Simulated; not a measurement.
## MnS (Alabandite): which magnetic order is lowest

A self-consistent run ends on one state, which hangs on the start. Several orders of MnS (Alabandite) are therefore started and their energies compared.

Method: PBE with U = 4 eV on Mn d; plane-wave spin-polarised DFT, collinear, PAW, self-consistent single point; PAW set soft_1.

## 1. Starting point

The structure is cubic, space group Fm-3m (No. 225). The conventional cell has a = 5.224 Å, b = 5.224 Å, c = 5.224 Å, α = 90.00°, β = 90.00°, γ = 90.00°. Mn has 6 S at 2.61 Å nearest. S has 6 Mn at 2.61 Å nearest. Farther neighbours and most contacts between anions are not listed.

## 2. Run 1 (ferro +)

The density is converged from the given moments; the state reached depends on that start.

All moments start parallel, the simplest order.

input.yaml reads:

```yaml
crystal:
  lattice:
    - [0.0, 2.6118, 2.6118]
    - [2.6118, 0.0, 2.6118]
    - [2.6118, 2.6118, 0.0]
  atoms:
    - { symbol: Mn, position: [0.0, 0.0, 0.0], spin: 4.5 }
    - { symbol: S, position: [0.5, 0.5, 0.5] }
magnetization:
  spin_polarized: true
kpoints:
  mp_grid: { grid: [8, 8, 8] }
hamiltonian:
  xc: pbe
  hubbard:
    sites: [{ species: Mn, l: d, u_eff: 4.0 }]
    projectors: ortho-atomic
  pseudopotentials: { kind: paw, paw: { folder: soft_1 } }
scf:
  occupations: { method: fermi_dirac, width: 0.05 }
checkpoint:
  write: ground.run
  compress: false
  write_wavefunctions: false
  write_every: 100000
```

Command:

```bash
$ dft run input.yaml --threads 4 --pin off --max-ram 8192MiB --backend cpu --events-out ev --progress --plain --runs-dir out
```

Numbers of over 12 decimals in the logs are rounded to 6 here.

Log:

```text
Engine: dft, x86_64-unknown-linux-gnu
Pseudopotentials: kind: paw
Pseudopotential: Mn, paw, valence charge 15, recommended cutoff 420 eV (normal), soft_1/Mn.paw
Pseudopotential: S, paw, valence charge 6, recommended cutoff 420 eV (normal), soft_1/S.paw
Functional definition: PBE
  parameter kappa = 0.804
  parameter beta = 0.066725
  exchange = pbe_x(kappa = kappa, mu = beta*pi^2/3)
  correlation = pbe_c(beta = beta)
Crystal: 2 atoms, lattice volume = 35.633 Å³
Basis set: ecut = 420 eV, 725 PW (Γ)
Bands: 17, of which v1, the nominal top of the filled ones, is band 11 counted from 1 (10 counted from 0)
Symmetry: 48 space group operations
Space group: Fm-3m (ITA 225), of the structure as read, at distance tolerance 3.3e-5 Å
Magnetic group: BNS 225.116 (UNI 1618), of the structure as read, at distance tolerance 3.3e-5 Å
k-points: 29 of 512
Non-local potential: Mn, projectors of the file, l = 0: 3, l = 1: 2, l = 2: 3, l = 3: 1
Non-local potential: S, projectors of the file, l = 0: 2, l = 1: 2, l = 2: 1
PAW form: soft (Blöchl's): semilocal exchange-correlation on the pseudo side does not see the compensation charge
PAW one-centre angular grid: Mn, 590 points (default); XC on 64 Gauss nodes
PAW one-centre angular grid: S, 110 points (default); XC on 64 Gauss nodes
Initial density: superposition of atomic densities (chi_scale 0.1, normalization cell, long waves kept (reshape's long-wave potential 0.00 eV rms))
Starting moments: Σ|m| = 4.5 μB on 1 of 2 sites
Initial wavefunctions: pseudopotential atomic-orbital guess
Functional: x = pbe(κ = 0.804, μ = 0.219515), c = pbe(β = 0.066725)
SCF iter   1: F=—  HF=-4801.038810 eV  |F-HF|=—  |Δ(HF+E_count)|=         —  Δρ=6.13e-2 (↑6.13e-2 ↓2.93e-2)  dr2=1.77e0  dr2_m=2.15e-1  M=4.990 μB ∫|m|=4.990 μB  β_m=1.00  ethr=3.10e-3  ⟨swp⟩=5.9  Hψ=5337  notcnv=0
preconditioner: auto → Kerker (q_TF=auto, 2.498 Å⁻¹)  [metal: Δε(μ)=0.102 eV  Ē_g=10.644 eV  σ=0.050 eV  W_gap=0.41  n_scr=14 (ndim 8)  ℏωp=22.4 eV  f_vac=0.000  D(μ)=0.15/eV (n_scr^D=0)]
spin=Collinear: Kerker preconditioning applied to the charge; magnetization (m = ρ↑ − ρ↓) channel mixes plain (no charge-response kernel on spin).
SCF iter   2: F=—  HF=-4800.982024 eV  |F-HF|=—  |Δ(HF+E_count)|=   5.68e-2  Δρ=2.57e-2 (↑2.57e-2 ↓1.47e-2)  dr2=4.51e-1  dr2_m=1.69e-2  M=5.000 μB ∫|m|=5.000 μB  β_m=1.00  ethr=3.10e-3  ⟨swp⟩=2.3  Hψ=2055  notcnv=0  defer=57
preconditioner: auto → none  [insulator: Δε(μ)=0.632 eV  Ē_g=10.799 eV  σ=0.050 eV  W_gap=1.00  n_scr=14 (ndim 8)  ℏωp=22.4 eV  f_vac=0.000  D(μ)=0.00/eV (n_scr^D=0)  ε∞_Penn≈5.3]
SCF iter   3: F=—  HF=-4800.986989 eV  |F-HF|=—  |Δ(HF+E_count)|=   4.96e-3  Δρ=6.85e-3 (↑6.85e-3 ↓5.66e-3)  dr2=4.24e-2  dr2_m=1.59e-3  M=5.000 μB ∫|m|=5.000 μB  β_m=1.00  ethr=2.15e-3  ⟨swp⟩=2.4  Hψ=1557  notcnv=0  defer=57
SCF iter   4: F=—  HF=-4801.032075 eV  |F-HF|=—  |Δ(HF+E_count)|=   4.51e-2  Δρ=3.72e-3 (↑3.72e-3 ↓2.07e-3)  dr2=3.92e-3  dr2_m=5.34e-4  M=5.000 μB ∫|m|=5.000 μB  β_m=1.00  ethr=2.02e-4  ⟨swp⟩=2.3  Hψ=1951  notcnv=0  defer=57
SCF iter   5: F=—  HF=-4801.063083 eV  |F-HF|=—  |Δ(HF+E_count)|=   3.10e-2  Δρ=6.80e-4 (↑4.87e-4 ↓6.80e-4)  dr2=8.68e-5  dr2_m=7.98e-5  M=5.000 μB ∫|m|=5.000 μB  β_m=0.30  ethr=1.87e-5  ⟨swp⟩=2.0  Hψ=1821  notcnv=0  defer=57
Mixer restart at iter 5: flushing history
spin-set hold released at iteration 5 (site moments contracting): the magnetisation degrees of freedom join the quasi-Newton model from the next iteration; the mixer history was flushed
SCF iter   6: F=—  HF=-4801.075377 eV  |F-HF|=—  |Δ(HF+E_count)|=   1.23e-2  Δρ=5.59e-4 (↑4.12e-4 ↓5.59e-4)  dr2=1.37e-4  dr2_m=3.36e-5  M=5.000 μB ∫|m|=5.000 μB  β_m=0.65  ethr=4.13e-7  ⟨swp⟩=2.0  Hψ=1563  notcnv=0  defer=57
SCF iter   7: F=—  HF=-4801.087621 eV  |F-HF|=—  |Δ(HF+E_count)|=   1.22e-2  Δρ=6.97e-4 (↑6.97e-4 ↓4.08e-4)  dr2=3.57e-4  dr2_m=1.05e-5  M=5.000 μB ∫|m|=5.000 μB  β_m=0.51  ethr=4.13e-7  ⟨swp⟩=2.1  Hψ=1752  notcnv=0  defer=57
SCF iter   8: F=—  HF=-4801.087490 eV  |F-HF|=—  |Δ(HF+E_count)|=   1.31e-4  Δρ=1.26e-4 (↑1.26e-4 ↓9.02e-5)  dr2=1.89e-6  dr2_m=3.33e-6  M=5.000 μB ∫|m|=5.000 μB  β_m=0.57  ethr=4.13e-7  ⟨swp⟩=2.0  Hψ=1658  notcnv=0  defer=57
SCF iter   9: F=—  HF=-4801.087492 eV  |F-HF|=—  |Δ(HF+E_count)|=   1.17e-6  Δρ=5.43e-5 (↑5.43e-5 ↓4.25e-5)  dr2=1.65e-7  dr2_m=7.18e-7  M=5.000 μB ∫|m|=5.000 μB  β_m=0.78  ethr=8.98e-9  ⟨swp⟩=2.2  Hψ=1311  notcnv=0  defer=57
SCF iter  10: F=-4801.087492 eV  HF=-4801.087492 eV  |F-HF|=7.25e-9  |Δ(HF+E_count)|=   4.83e-7  Δρ=6.27e-6 (↑1.69e-6 ↓6.27e-6)  dr2=1.72e-8  dr2_m=4.55e-9  M=5.000 μB ∫|m|=5.000 μB  ethr=4.76e-10  ⟨swp⟩=3.0  Hψ=2226  notcnv=0
SCF 1 converged in 10 iterations: F = -4801.087492 eV  dr2 = 1.72e-8
  greatest PAW one-centre occupation: 1.000 electrons in one spin orbital (limit 2), on the Mn atom at site 0 (counted from 0), in its partial waves of l = 1
SCF converged after 10 iterations
Magnetization: 5.0000 μB (13.0000 up, 8.0000 down)
Absolute magnetization: 5.0000 μB (∫|ρ↑−ρ↓|, with the PAW one-centre terms)
Spin contamination: 0.0112 ħ² per cell (⟨S²⟩ above its minimum at these occupations)
Per-site moments (μB) at R_I (Å): [(4.508780, 1.077368), (0.111491, 1.077368)]
Free energy (F): -4801.087492 eV
Harris-Foulkes:  -4801.087492 eV  (|F-HF|=7.25e-9)
Internal energy: -4801.087490 eV  (E = F + TS)
E sigma→0 (E₀):  -4801.087491 eV
Entropy (-TS):   -0.000002 eV (-0.001 meV/atom)
Fermi energy:    10.470239 eV
--- Per-component energies (eV) ---
  E_band       = -313.328619
  E_kinetic    = 418.139745
  E_local      = -2691.864627  (includes V_loc(G=0)·N_el)
  E_nonlocal   = 501.854326
  E_hartree    = 1026.734489
  E_xc         = -195.779951
  E_vxc        = -219.126117  (∫ρ·V_xc dr)
  E_hubbard    = 0.555517  (on-site DFT+U / exact-exchange correction)
  E_vhub       = -9.404193  (the Hubbard potential's part of the band-sum identity)
  E_paw        = -1940.993624  (= ΣΔE_a)
  E_vpaw       = -366.399106  (= ΣTr[D̂ρ^β])
  E_aug_tail   = 0.000102  (compensation charges beyond the density's cutoff)
  E_ewald      = -1919.733467
  E_smearing   = -0.000002  (= −TS)
  E_closure    = 0.000000  (closes the sum)
  Σ components = -4801.087492   (vs F -4801.087492, Δ=0.00e0)
Occupation matrices written to <dir>
```

Run time: 0.38 s. Hardware: 4 threads of AMD EPYC 9R45, shared host; peak memory 0.32 GiB; 1 s of CPU time.

Reading the cycles: dr2 is the Hartree energy of the density residual (eV), the measure of convergence; HF is the Harris–Foulkes estimate of the energy, which meets the free energy F at convergence.

Site moment by atom:

```
atom  site moment (μB)
 Mn1              4.51
  S2              0.11
```

The run ends ferromagnetic, with moments up to 4.51 μB.

## 3. Start 2: antiferro q=(0,1/2,1/2) +−

Wavevectors q are in fractions of the reciprocal vectors of the first cell as typed.

Now an order with opposed moments, at the same cutoff and smearing.

To compare like with like, the orbital state of the lowest run so far is carried over.

The cell is doubled to 4 atoms to hold this order.

input.yaml reads:

```yaml
crystal:
  lattice:
    - [0.0, 2.6118, 2.6118]
    - [5.2236, 0.0, 5.2236]
    - [5.2236, 2.6118, 2.6118]
  atoms:
    - { symbol: Mn, position: [0.0, 0.0, 0.0], spin: 4.5 }
    - { symbol: Mn, position: [0.0, 0.5, 0.0], spin: -4.5 }
    - { symbol: S, position: [0.5, 0.0, 0.5] }
    - { symbol: S, position: [0.5, 0.5, 0.5] }
magnetization:
  spin_polarized: true
kpoints:
  mp_grid: { grid: [8, 4, 8] }
hamiltonian:
  xc: pbe
  hubbard:
    occupation_matrices:
      a0_more:
        matrix:
          - [0.9921, 0.0, 0.0, 0.0, 0.0]
          - [0.0, 0.998, 0.0, 0.0, 0.0]
          - [0.0, 0.0, 0.998, 0.0, 0.0]
          - [0.0, 0.0, 0.0, 0.9921, 0.0]
          - [0.0, 0.0, 0.0, 0.0, 0.998]
      a0_less:
        matrix:
          - [0.104, 0.0, 0.0, 0.0, 0.0]
          - [0.0, 0.0238, 0.0, 0.0, 0.0]
          - [0.0, 0.0, 0.0238, 0.0, 0.0]
          - [0.0, 0.0, 0.0, 0.104, 0.0]
          - [0.0, 0.0, 0.0, 0.0, 0.0238]
    sites:
      - { site: 0, l: d, u_eff: 4.0, starting_ns: [{ spin: up, occupation_matrix: a0_more }, { spin: down, occupation_matrix: a0_less }] }
      - { site: 1, l: d, u_eff: 4.0, starting_ns: [{ spin: up, occupation_matrix: a0_less }, { spin: down, occupation_matrix: a0_more }] }
    projectors: ortho-atomic
  pseudopotentials: { kind: paw, paw: { folder: soft_1 } }
scf:
  occupations: { method: fermi_dirac, width: 0.05 }
  lower_state_search: "off"
checkpoint:
  write: ground.run
  compress: false
  write_wavefunctions: false
  write_every: 100000
```

Log:

```text
[...]
Crystal: 4 atoms, lattice volume = 71.266 Å³
Basis set: ecut = 420 eV, 1417 PW (Γ)
Bands: 31, of which v1, the nominal top of the filled ones, is band 21 counted from 1 (20 counted from 0)
Symmetry: 16 space group operations
[...]
k-points: 39 of 256
[...]
Starting moments: Σ|m| = 9 μB on 2 of 4 sites
Starting magnetic order: antiferromagnet; a translation exchanges its spin sublattices: spin-degenerate at every k-point
[...]
SCF iter   1: F=—  HF=-9602.259535 eV  |F-HF|=—  |Δ(HF+E_count)|=         —  Δρ=4.82e-2 (↑4.82e-2 ↓4.82e-2)  dr2=3.88e0  dr2_m=3.61e-1  M=0.000 μB ∫|m|=9.483 μB  β_m=1.00  ethr=3.10e-3  ⟨swp⟩=5.8  Hψ=5225  notcnv=0
[...]
spin=Collinear: Resta preconditioning applied to the charge; magnetization (m = ρ↑ − ρ↓) channel mixes plain (no charge-response kernel on spin).
SCF iter   2: F=—  HF=-9601.999982 eV  |F-HF|=—  |Δ(HF+E_count)|=   2.60e-1  Δρ=1.92e-2 (↑1.92e-2 ↓1.92e-2)  dr2=6.92e-1  dr2_m=4.49e-2  M=0.000 μB ∫|m|=9.629 μB  β_m=1.00  ethr=3.10e-3  ⟨swp⟩=2.6  Hψ=2627  notcnv=0  defer=79
[...]
SCF iter  11: F=-9602.215525 eV  HF=-9602.215525 eV  |F-HF|=3.56e-8  |Δ(HF+E_count)|=   2.95e-7  Δρ=5.82e-6 (↑5.82e-6 ↓5.82e-6)  dr2=6.14e-8  dr2_m=1.93e-9  M=0.000 μB ∫|m|=9.719 μB  ethr=2.38e-10  ⟨swp⟩=3.0  Hψ=2526  notcnv=0
SCF 1 converged in 11 iterations: F = -9602.215525 eV  dr2 = 6.14e-8
[...]
SCF converged after 11 iterations
Magnetization: 0.0000 μB (21.0000 up, 21.0000 down)
Absolute magnetization: 9.7191 μB (∫|ρ↑−ρ↓|, with the PAW one-centre terms)
[...]
Per-site moments (μB) at R_I (Å): [(4.486310, 1.0773675), (-4.486310, 1.077368), (-0.035275, 1.077368), (0.035275, 1.0773675)]
Free energy (F): -9602.215525 eV
[...]
Internal energy: -9602.215522 eV  (E = F + TS)
E sigma→0 (E₀):  -9602.215523 eV
Entropy (-TS):   -0.000003 eV (-0.001 meV/atom)
Fermi energy:    10.441897 eV
[...]
--- Specified on-site occupations, and those of the state reported ---
  electrons in the specified blocks: 10.5152 specified, 10.5271 found
  site 0 (l=d) ↓: largest change of an orbital's occupation 0.0033; electrons 0.2794 specified, 0.2886 found; spectral distance 0.0047
  site 1 (l=d) ↑: largest change of an orbital's occupation 0.0033; electrons 0.2794 specified, 0.2886 found; spectral distance 0.0047
[...]
Occupation matrices written to <dir>
```

Run time: 0.61 s. Hardware: 4 threads; peak memory 0.51 GiB.

Site moment by atom:

```
atom  site moment (μB)
 Mn1              4.49
 Mn2             -4.49
  S3             -0.04
  S4              0.04
```

The run ends antiferromagnetic, with moments up to 4.49 μB, 10.1 meV an atom below the first run in free energy.

## 4. Run 3 (antiferro q=(0,0,1/2) +−)

The density is converged from the given moments; the state reached depends on that start.

The shells start from the occupation matrices of the lowest run so far, in the hope that the orders share one orbital state.

This order needs a doubled cell of 4 atoms.

This run holds the same structure in another cell (b 7.387 → 3.694 Å, c 6.398 → 7.387 Å, α 30.0 → 60.0°, β 54.7 → 60.0°).

input.yaml reads:

```yaml
crystal:
  lattice:
    - [0.0, 2.6118, 2.6118]
    - [2.6118, 0.0, 2.6118]
    - [5.2236, 5.2236, 0.0]
  atoms:
    - { symbol: Mn, position: [0.0, 0.0, 0.0], spin: 4.5 }
    - { symbol: Mn, position: [0.0, 0.0, 0.5], spin: -4.5 }
    - { symbol: S, position: [0.5, 0.5, 0.25] }
    - { symbol: S, position: [0.5, 0.5, 0.75] }
magnetization:
  spin_polarized: true
kpoints:
  mp_grid: { grid: [8, 8, 4] }
hamiltonian:
  xc: pbe
  hubbard:
    occupation_matrices:
      a0_more:
        matrix:
          - [0.9916, 0.0, 0.0, 0.0, 0.0]
          - [0.0, 0.997, 0.0, 0.0, 0.0]
          - [0.0, 0.0, 0.9979, 0.0, 0.0]
          - [0.0, 0.0, 0.0, 0.9915, 0.0]
          - [0.0, 0.0, 0.0, 0.0, 0.997]
      a0_less:
        matrix:
          - [0.1066, 0.0, 0.0, 0.0012, 0.0]
          - [0.0, 0.0262, 0.0, 0.0, 0.0]
          - [0.0, 0.0, 0.0244, 0.0, 0.0]
          - [0.0012, 0.0, 0.0, 0.1052, 0.0]
          - [0.0, 0.0, 0.0, 0.0, 0.0262]
    sites:
      - { site: 0, l: d, u_eff: 4.0, starting_ns: [{ spin: up, occupation_matrix: a0_more }, { spin: down, occupation_matrix: a0_less }] }
      - { site: 1, l: d, u_eff: 4.0, starting_ns: [{ spin: up, occupation_matrix: a0_less }, { spin: down, occupation_matrix: a0_more }] }
    projectors: ortho-atomic
  pseudopotentials: { kind: paw, paw: { folder: soft_1 } }
scf:
  occupations: { method: fermi_dirac, width: 0.05 }
  lower_state_search: "off"
checkpoint:
  write: ground.run
  compress: false
  write_wavefunctions: false
  write_every: 100000
```

Log:

```text
[...]
Free energy (F): -9602.287601 eV
[...]
Internal energy: -9602.287601 eV  (E = F + TS)
E sigma→0 (E₀):  -9602.287601 eV
Fermi energy:    10.454330 eV
[...]
--- Specified on-site occupations, and those of the state reported ---
  electrons in the specified blocks: 10.5272 specified, 10.5854 found
[...]
Occupation matrices written to <dir>
[key lines of the parts left out:]
SCF converged after 11 iterations
Magnetization: 0.0000 μB (21.0000 up, 21.0000 down)
```

Run time: 1.5 s. Hardware: 4 threads; peak memory 0.73 GiB.

Site moment by atom:

```
atom  site moment (μB)
 Mn1              4.43
 Mn2             -4.43
  S3              0.00
  S4              0.00
```

The run ends antiferromagnetic, with moments up to 4.43 μB, 28.2 meV an atom below the first run in free energy.

(Part 1 of 2 ends here.)

[Logs and program files are shortened in this print: banners, set-up blocks, solver, clock and traceback lines can be left out without a mark of their own.]

[Logs are printed without paths, hosts, clocks, repeated set-up lines and the standing remarks that a program may print on its own settings, such as how far it seeks lower states.]

[Hosts, paths, dates, database ids (printed as entryN), source tags and the programs' standing remarks are cut or masked in the printed files.]

[Where a cell is said to come from a database of computed structures, the database is the Materials Project.]
